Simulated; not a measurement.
# O_F in LiF (Fm-3m), charge +1, part 2 of 2

One charge state (+1) of a substitutional impurity in LiF (Fm-3m), run in a cell of 54 host atoms with 1 F taken out and 1 O put in.

Plane-wave PAW DFT, PBEsol; relaxation and single points of a defect supercell at fixed charge in a uniform background.

So far: Set-up; Geometry, PBEsol.

## Step 3: Single point

Level of this step: plane-wave PAW DFT, PBEsol; single point of a charged defect supercell on the structure relaxed with PBEsol; PAW set soft_1.

Defect states can disperse in a cell of this size, so the energy is taken again at a 2×2×2 shifted mesh, on the relaxed structure. This run also reports how far each state near the gap is spread.

The sampling is now a 2×2×2 shifted mesh.

File qp1.point/input.yaml:

```yaml
crystal:
  checkpoint: "../qp1.relax_smeared.run"
  host: checkpoint
total_charge: 1
basis:
  ecutwfc: 420
  xc_grid: 2
hamiltonian:
  xc: pbesol
  pseudopotentials: { kind: paw, paw: { folder: soft_1 }, xc_functional: pbe }
kpoints:
  mp_grid: { grid: [2, 2, 2], shift: [0.5, 0.5, 0.5] }
scf:
  occupations: { method: fermi_dirac, width: 0.01 }
  max_iter: 60
output:
  forces: true
  eigenvalues: true
  charged_corrections:
    epsilon: 2.09
    static_epsilon: 9.46
    defect_position: [0.5, 0.5, 0.5]
  eigenstates: { localisation: true }
  populations: true
  band_densities: [{ bands: [v1, v1] }, { bands: [c1, c1] }]
  write_density: true
  write_potential: true
  volumetric_format: npy
  elf: true
checkpoint:
  read: "../qp1.relax_smeared.run"
  write: "../qp1.point.run"
  compress: false
  write_wavefunctions: false
  write_every: 100000
```

On the command line:

```bash
> dft run input.yaml --threads 4 --pin off --max-ram 7536MiB --backend cpu --events-out ev --progress --plain --runs-dir out
```

Numbers of over 12 decimals in the logs are rounded to 6 here.

Output:

```text
[...]
crystal.checkpoint: the structure is that of <dir>, a `relax` run, at its step 5: its result, under pbesol at a charge of 1 e; 54 atoms read, 0 with a starting moment; crystal.structure_sha256 for this input is
[...]
Crystal: 54 atoms, lattice volume = 434.138 Å³
Basis set: ecut = 420 eV, 8441 PW (Γ), exchange–correlation on 120×120×120 points (8 copies of the dense FFT grid, shifted against one another)
Bands: 188, of which v1, the nominal top of the filled ones, is band 134 counted from 1 (133 counted from 0)
Symmetry: 1 space group operations
[...]
k-points: 4 of 8 (time reversal used)
[...]
Stability of the state it starts from, as read at its close in the unpolarized treatment: not read negative (Ritz values of 1 − χ₀K, real part plus size of imaginary part, from 1.1 to 1.3, by its mixing steps under no symmetry)
[...]
iter 1 solved again at ethr=3.10e-4 eV; its pass at ethr=3.10e-3 eV (dr2=8.30e-1 eV) is discarded
[...]
SCF iter  15: F=-26934.492328 eV  HF=-26934.492328 eV  |F-HF|=2.51e-8  |Δ(HF+E_count)|=   1.38e-8  Δρ=2.87e-6  dr2=2.90e-8  ethr=3.73e-11  ⟨swp⟩=5.0  Hψ=2987  notcnv=0
SCF 1 converged in 15 iterations: F = -26934.492328 eV  dr2 = 2.90e-8
[...]
SCF converged after 15 iterations
Free energy (F): -26934.492328 eV
[...]
Internal energy: -26934.468361 eV  (E = F + TS)
E sigma→0 (E₀):  -26934.480344 eV
Entropy (-TS):   -0.023968 eV (-0.444 meV/atom)
Fermi energy:    1.222282 eV
[...]
--- Forces (eV/Å), atoms counted from 1 ---
  atom   1  Li     0.00301149    -0.00049841    -0.00235108
  atom   2  F      0.00013934    -0.00031248    -0.00192742
  [... 9 atoms left out ...]
  atom  12  F      0.00371825    -0.00134974    -0.00400364
  [... 15 atoms left out ...]
  atom  28  O     -0.00005462    -0.00083877     0.00219686
  atom  29  Li     0.02246133     0.02122602     0.01193988
  [... 2 atoms left out ...]
  atom  32  F     -0.00126261    -0.00202021     0.00181792
  atom  33  Li     0.02370672     0.01317209     0.02165250
  [... 1 atom left out ...]
  atom  35  Li    -0.01211136    -0.02298209    -0.02508726
  [... 8 atoms left out ...]
  atom  44  F     -0.00583499     0.00156504     0.00601990
  atom  45  Li     0.01341245     0.01939580     0.02250918
  [... 1 atom left out ...]
  atom  47  Li    -0.02339125    -0.01348442    -0.02264523
  [... 3 atoms left out ...]
  atom  51  Li    -0.02189734    -0.02096337    -0.01158405
  [... 3 atoms left out ...]
  max |Σ_I F_I| component: 1.67e-7 eV/Å
--- Charged-cell corrections in eV (Makov–Payne, q = +1.000 e, ε = 2.090 of the electrons, 9.460 with the ions) ---
[...]
E_corr1          = +1.314032  (monopole, q²α_M/2εL)
  F Makov-Payne    = n/a  (the rows are of the electrons' constant alone; dft place-levels tells what screens the charge)
[...]
--- Band table (eV) ---
[...]
[... further k-points left out ...]
--- Löwdin populations: 54 sites ---
  site symbol       q [e]
     0     Li      2.2169
     1      F      7.7087
  [... 9 atoms left out ...]
    11      F      7.6672
  [... 15 atoms left out ...]
    27      O      6.4966
    28     Li      2.2229
  [... 2 atoms left out ...]
    31      F      7.6678
    32     Li      2.2229
  [... 1 atom left out ...]
    34     Li      2.2229
  [... 8 atoms left out ...]
    43      F      7.6672
    44     Li      2.2229
  [... 1 atom left out ...]
    46     Li      2.2229
  [... 3 atoms left out ...]
    50     Li      2.2229
  [... 3 atoms left out ...]
  spilling = 0.005660 (of n_electrons = 268.000000)
--- Band densities, each state counted as filled ---
  window                                       electrons  max residual (eV)  cut levels
  bands: [v1, v1]                               2.000000             1.6e-8           1
  bands: [c1, c1]                               2.000000             1.6e-8           1
```

Run time: 36 s. Hardware: 4 threads of Arm Neoverse V1, shared host; peak memory 1.8 GiB; 2.1 min of CPU time.

In the SCF lines HF is the Harris–Foulkes energy and dr2 the Hartree energy of the density residual, in eV; the loop may stop once dr2 is under the threshold and the program's other checks hold. Hψ counts applications of the Hamiltonian.

Under PBEsol at a 2×2×2 shifted mesh the largest force component on this structure is 0.03 eV/Å.

States next to the filling edge at the first k-point, on the run's own zero (eigenstates.tsv). The participation number counts the atoms that a state is spread over, of 54; bands count from 0.

```tsv
spin	band	energy (eV)	occupation	participation	largest share on	share
both	127	0.787	2.00	21.5	F54	0.08
both	128	0.804	2.00	25.3	F4	0.06
both	129	0.805	2.00	25.3	F8	0.06
both	130	0.909	2.00	20.9	F20	0.08
both	131	0.909	2.00	20.9	F8	0.08
both	132	1.185	1.95	2.5	O28	0.62
both	133	1.242	0.24	3.0	O28	0.56
both	134	1.242	0.24	3.0	O28	0.56
both	135	10.365	0.00	53.8	Li7	0.02
both	136	11.378	0.00	53.0	F2	0.02
both	137	11.735	0.00	52.1	Li27	0.02
```

Valence electrons by atom (Löwdin), nearest atoms first, with the excess over far atoms of the same element, which can also hold differences between inequivalent host sites (the log counts sites from 0):

```tsv
atom	distance from the centre (Å)	electrons	excess
O28	0.00	6.497	-
Li51	2.10	2.223	0.006
Li35	2.11	2.223	0.006
Li33	2.11	2.223	0.006
Li45	2.11	2.223	0.006
Li47	2.11	2.223	0.006
Li29	2.11	2.223	0.006
F44	2.81	7.667	-0.045
```

ELF in the ac plane at fractional y = 0.500, through the centre, with atoms of F and O within 0.45 Å of it. It is the smooth field of the valence electrons, not physical close to the nuclei.

Values, 13 rows by 16 columns, each cell a mean:
```
0.21 0.55 0.52 0.23 0.04 0.11 0.49 0.57 0.34 0.07 0.05 0.37 0.61 0.45 0.15 0.03
0.27 0.75 0.72 0.73 0.35 0.13 0.68 0.75 0.72 0.53 0.09 0.49 0.78 0.70 0.67 0.19
0.09 0.53 0.73 0.73 0.68 0.15 0.34 0.73 0.70 0.77 0.30 0.17 0.67 0.70 0.77 0.52
0.05 0.08 0.35 0.60 0.52 0.14 0.05 0.24 0.53 0.60 0.25 0.03 0.14 0.46 0.62 0.41
0.13 0.36 0.30 0.12 0.07 0.10 0.36 0.40 0.20 0.08 0.05 0.22 0.39 0.23 0.09 0.05
0.31 0.75 0.76 0.63 0.19 0.19 0.72 0.77 0.74 0.41 0.08 0.52 0.78 0.74 0.50 0.09
0.13 0.64 0.68 0.71 0.61 0.13 0.55 0.72 0.60 0.77 0.26 0.29 0.74 0.63 0.76 0.41
0.06 0.18 0.56 0.74 0.64 0.17 0.11 0.52 0.74 0.75 0.37 0.06 0.31 0.66 0.74 0.50
0.07 0.18 0.14 0.17 0.17 0.06 0.15 0.17 0.18 0.23 0.10 0.12 0.18 0.14 0.19 0.12
0.31 0.71 0.71 0.44 0.08 0.15 0.63 0.73 0.56 0.18 0.07 0.49 0.74 0.66 0.31 0.04
0.22 0.73 0.66 0.73 0.50 0.11 0.61 0.72 0.67 0.67 0.14 0.41 0.76 0.64 0.74 0.29
0.06 0.36 0.71 0.77 0.69 0.17 0.19 0.63 0.75 0.77 0.34 0.09 0.51 0.74 0.77 0.52
0.04 0.06 0.17 0.38 0.34 0.08 0.05 0.11 0.30 0.38 0.14 0.04 0.08 0.23 0.37 0.23
```
Columns run along a (8.5 Å), rows up along c (8.5 Å). Atoms in or near the plane, at fractional coordinates: F at (0.17, 0.17), F at (0.17, 0.50), F at (0.17, 0.83), F at (0.50, 0.17), O at (0.50, 0.50), F at (0.50, 0.83), F at (0.83, 0.17), F at (0.83, 0.50), F at (0.83, 0.83).

Electrostatic potential energy in the ac plane at fractional y = 0.500, through the centre, with atoms of F and O within 0.45 Å of it. With pseudopotentials it is smooth inside the atoms' cores, unlike the true potential.

Ten even steps from '_' (-40 eV) to '@' (8 eV), each cell a mean:
```
@@@@@@@@@@@@@@@@@@@@@@@@@@@@@@@@@@@@@@@@@@@@@@@@
@@@@%%##%%@@@@@@@@@@%%##%%@@@@@@@@@@%%**%%@@@@@@
@@@@==..--##@@@@@@@@==..--##@@@@@@@@==..--##@@@@
@@@@++____--%%@@@@@@==____--@@@@@@@@++____--%%@@
@@@@%%--__..**@@@@@@%%::__..##@@@@@@%%::__..**@@
@@@@@@%%++==##@@@@@@@@%%++==%%@@@@@@@@%%++==%%@@
@@@@@@@@@@@@@@@@@@@@@@@@@@@@@@@@@@@@@@@@@@@@@@@@
@@@@@@@@@@@@@@@@@@@@@@@@@@@@@@@@@@@@@@@@@@@@@@@@
@@@@@@@@@@@@@@@@@@@@@@@@@@@@@@@@@@@@@@@@@@@@@@@@
@@@@%%##%%@@@@@@@@@@##**%%@@@@@@@@@@%%##@@@@@@@@
@@@@==..::##@@@@@@@@--..::##@@@@@@@@==..--##@@@@
@@@@++____::%%@@@@@@==____::%%@@@@@@++____--%%@@
@@@@%%--__..##@@@@@@%%::__..**@@@@@@%%::__..##@@
@@@@@@%%++==##@@@@@@@@%%==--##@@@@@@@@%%====%%@@
@@@@@@@@@@@@@@@@@@@@@@@@@@@@@@@@@@@@@@@@@@@@@@@@
@@@@@@@@@@@@@@@@@@@@@@@@@@@@@@@@@@@@@@@@@@@@@@@@
@@@@@@@@@@@@@@@@@@@@@@@@@@@@@@@@@@@@@@@@@@@@@@@@
@@@@%%##%%@@@@@@@@@@####%%@@@@@@@@@@##**%%@@@@@@
@@@@==..--%%@@@@@@@@==..::##@@@@@@@@==..--##@@@@
@@@@++____--%%@@@@@@++____::%%@@@@@@++____--%%@@
@@@@%%--__..##@@@@@@%%--__..##@@@@@@%%--__..##@@
@@@@@@%%++==%%@@@@@@@@%%++==%%@@@@@@@@%%++==%%@@
@@@@@@@@@@@@@@@@@@@@@@@@@@@@@@@@@@@@@@@@@@@@@@@@
@@@@@@@@@@@@@@@@@@@@@@@@@@@@@@@@@@@@@@@@@@@@@@@@
```
Columns run along a (8.5 Å; values clipped at the 3rd and 97th percentile), rows up along c (8.5 Å). Atoms in or near the plane, at fractional coordinates: F at (0.17, 0.17), F at (0.17, 0.50), F at (0.17, 0.83), F at (0.50, 0.17), O at (0.50, 0.50), F at (0.50, 0.83), F at (0.83, 0.17), F at (0.83, 0.50), F at (0.83, 0.83).

Valence density in the ac plane at fractional y = 0.500, through the centre, with atoms of F and O within 0.45 Å of it. It is the smooth field of the valence electrons, not physical close to the nuclei.

Values in units of 1e0 e/Å³, 13 rows by 16 columns, each cell a mean:
```
0.1 0.5 0.6 0.2 0.1 0.1 0.4 0.7 0.3 0.1 0.1 0.2 0.7 0.5 0.1 0.1
0.2 1.7 6.7 3.2 0.3 0.1 0.9 5.6 5.2 0.7 0.1 0.4 3.5 7.0 1.7 0.1
0.1 0.7 5.3 6.4 1.1 0.1 0.3 3.3 7.5 2.1 0.2 0.1 1.5 7.1 4.0 0.4
0.1 0.1 0.3 0.8 0.4 0.1 0.1 0.2 0.6 0.6 0.2 0.1 0.1 0.5 0.7 0.3
0.1 0.2 0.2 0.1 0.1 0.1 0.2 0.3 0.1 0.1 0.1 0.2 0.3 0.2 0.1 0.1
0.2 1.5 4.0 1.4 0.2 0.1 0.8 2.7 1.9 0.3 0.1 0.4 2.7 3.5 0.6 0.1
0.1 1.2 8.0 6.9 0.9 0.1 0.5 3.8 5.9 1.6 0.2 0.2 2.8 9.8 3.9 0.3
0.1 0.1 0.9 1.9 0.7 0.1 0.1 0.5 1.5 1.0 0.2 0.1 0.3 1.4 1.5 0.4
0.1 0.1 0.1 0.1 0.1 0.1 0.1 0.1 0.1 0.1 0.1 0.1 0.1 0.1 0.1 0.1
0.2 1.0 1.6 0.5 0.1 0.1 0.6 1.7 0.9 0.1 0.1 0.4 1.5 1.4 0.3 0.1
0.2 1.9 9.0 5.3 0.5 0.1 0.7 6.6 8.3 1.3 0.1 0.4 3.9 9.8 2.8 0.2
0.1 0.3 2.6 4.0 0.9 0.1 0.1 1.4 4.2 1.7 0.2 0.1 0.7 3.6 2.6 0.4
0.1 0.1 0.1 0.3 0.2 0.1 0.1 0.1 0.2 0.3 0.1 0.1 0.1 0.2 0.3 0.2
```
Columns run along a (8.5 Å), rows up along c (8.5 Å). Atoms in or near the plane, at fractional coordinates: F at (0.17, 0.17), F at (0.17, 0.50), F at (0.17, 0.83), F at (0.50, 0.17), O at (0.50, 0.50), F at (0.50, 0.83), F at (0.83, 0.17), F at (0.83, 0.50), F at (0.83, 0.83).

From the caveats of place-levels on the PBEsol run of this state at a 2×2×2 shifted mesh, each cut to its opening words:

- charge +1: its alignment with the host at atomic sites is doubtful: the cell is too small to show whether the defect's potential has decayed: take a larger one

## Step 4: What came out

```yaml
charge: +1
total_moment: none, the run has no spin polarisation
energy_over_the_lowest_state_of_this_charge_uncorrected: 0.76 eV
energy_gained_in_the_first_finished_relaxation_of_this_state_as_set_up: 0.46 eV, from the randomly displaced start
largest_displacement_from_the_ideal_sites: 0.11 Å
neighbours_of_o28: Li 2.11, Li 2.11, Li 2.11, Li 2.11, Li 2.11, Li 2.11 Å
correction_by_place_levels_image_charge_and_alignment_pbesol: 0.25 eV
move_of_o28_off_its_site: 0.00 Å
states_at_the_filling_edge: filled in part
```

**Reading.** At charge +1 the cell relaxes by 0.46 eV from its start (a figure that depends in part on that start) in its first finished relaxation; after the last one (PBEsol) atoms stand up to 0.11 Å from the ideal sites. place-levels (PBEsol) holds charge +1 at 2 μB (lowest) and 0 μB (0.73 eV over the lowest), and puts (+1/0) at 0.70 eV above the valence top, with a gap of 9.06 eV. Another run of this charge, with another spin or start, lies 0.76 eV lower under PBEsol at a 2×2×2 shifted mesh, so this is not the ground state. The energy fell by 0.463 eV from the randomly displaced start; against the sites as typed, Li47 ends farthest off, by 0.11 Å, once the mean shift is taken out. Under PBEsol at a 2×2×2 shifted mesh, some levels at the filling edge are filled in part, under a smearing of 0.01 eV. Fixed occupations did not converge here, and a width of 0.01 eV did. Keep in mind: the images are only 8.5 Å apart; PBEsol makes the gap too small and tends to spread out bound carriers.

[Logs are printed without paths, hosts, clocks, repeated set-up lines and the standing remarks that a program may print on its own settings, such as how far it seeks lower states.]

[Hosts, paths, dates, database ids (printed as entryN), source tags and the programs' standing remarks are cut or masked in the printed files.]

[A defect's name tells the site on which it was built; relaxed atoms can leave that site.]

[For some hosts the program warned that the k-mesh of the response run may be too coarse for force constants and the static dielectric constant; such warnings are not shown here.]
